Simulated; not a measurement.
Records of electronic-structure calculations.

### Effective band structure of HgCu2GeS4

It takes space group I-42m (No. 121, tetragonal). The conventional cell has a = 5.487 Å, b = 5.487 Å, c = 10.542 Å, α = 90.00°, β = 90.00°, γ = 90.00°. Hg has 4 S at 2.50 Å nearest. Nearest to Ge lie 4 S at 2.28 Å. Nearest to Cu lie 4 S at 2.31 Å. S has 1 Ge at 2.28 Å and 2 Cu at 2.31 Å and 1 Hg at 2.50 Å nearest. Farther neighbours and most contacts between anions are not listed.

```
method                                                                                                  : DFT, LDA, plane-wave PAW, default files, scalar-relativistic
program                                                                                                 : unnamed code
settings                                                                                                : cutoff 420 eV, 6×6×6 k-mesh, Fermi-Dirac occupations, smearing width 0.02 eV, photon energies (21.2, 40.8, 1486.7, 5950, 9251.7) eV, gaussian fwhm 0.1 eV, lorentzian fwhm at zero 0.1 eV, lorentzian slope 0.03 eV per eV, sample temperature 300 K, light unpolarised, analyser angle 60 deg from the beam (unpolarised) or the polarisation (linear), emission gaussian fwhm 0.3 eV, DOS k mesh 10×10×10, DOS method tetrahedron, spectral half width 0.15 eV, supercell matrix ([1, -2, 0], [1, 0, -2], [0, 1, 1]), paw
cost                                                                                                    : 1 run, 3.1 min in all on 2 threads of Arm Neoverse N1, shared host (the runs of this entry)
notes                                                                                                   : The run has no spin polarisation and ends without a clear gap; a semilocal functional can close a small gap by letting bands overlap. Spin–orbit coupling is left out, which matters for the heavy atoms here.
least gap of the main run, on its meshes and path                                                       : under 0.05 eV or none
weight of the stored levels near the edges (6 eV each way at most) held by levels of under half a state : 77 %, in 26.5 levels a point
strongest listed peak within 13 eV of the zero, at 1486.7 eV                                            : 7.2 eV binding, mostly Hg 5d
strongest listed peak within 13 eV of the zero, at 21.2 eV                                              : 7.2 eV binding, mostly Hg 5d
Hg 5d centre of the filled part                                                                         : -6.92 eV (9.9 states an atom)
```

In HgCu2GeS4, 1 % of the unfolded weight of the stored levels near the edges (6 eV each way at most) lies in levels of weight 0.8 or more, which follow one band of the small cell, and 77 % in levels under 0.5; close or degenerate levels can share a band's weight without a visible splitting, and the cell has no clear gap on its mesh. At 21.2 eV the valence spectrum has its highest listed peaks within 10.8 eV at 1.4 eV (Cu 3d), 2.0 eV (Cu 3d), 3.4 eV (S 3p), 3.9 eV (S 3p) and 7.2 eV (Hg 5d).

[Logs are printed without paths, hosts, clocks, repeated set-up lines and the standing remarks that a program may print on its own settings, such as how far it seeks lower states.]

[Hosts, paths, dates, database ids (printed as entryN), source tags and the programs' standing remarks are cut or masked in the printed files.]

[Maps of the electrostatic potential energy from the program leave out the sawtooth potential of an applied field or a dipole correction, so their vacuum need not be flat; work functions include it.]
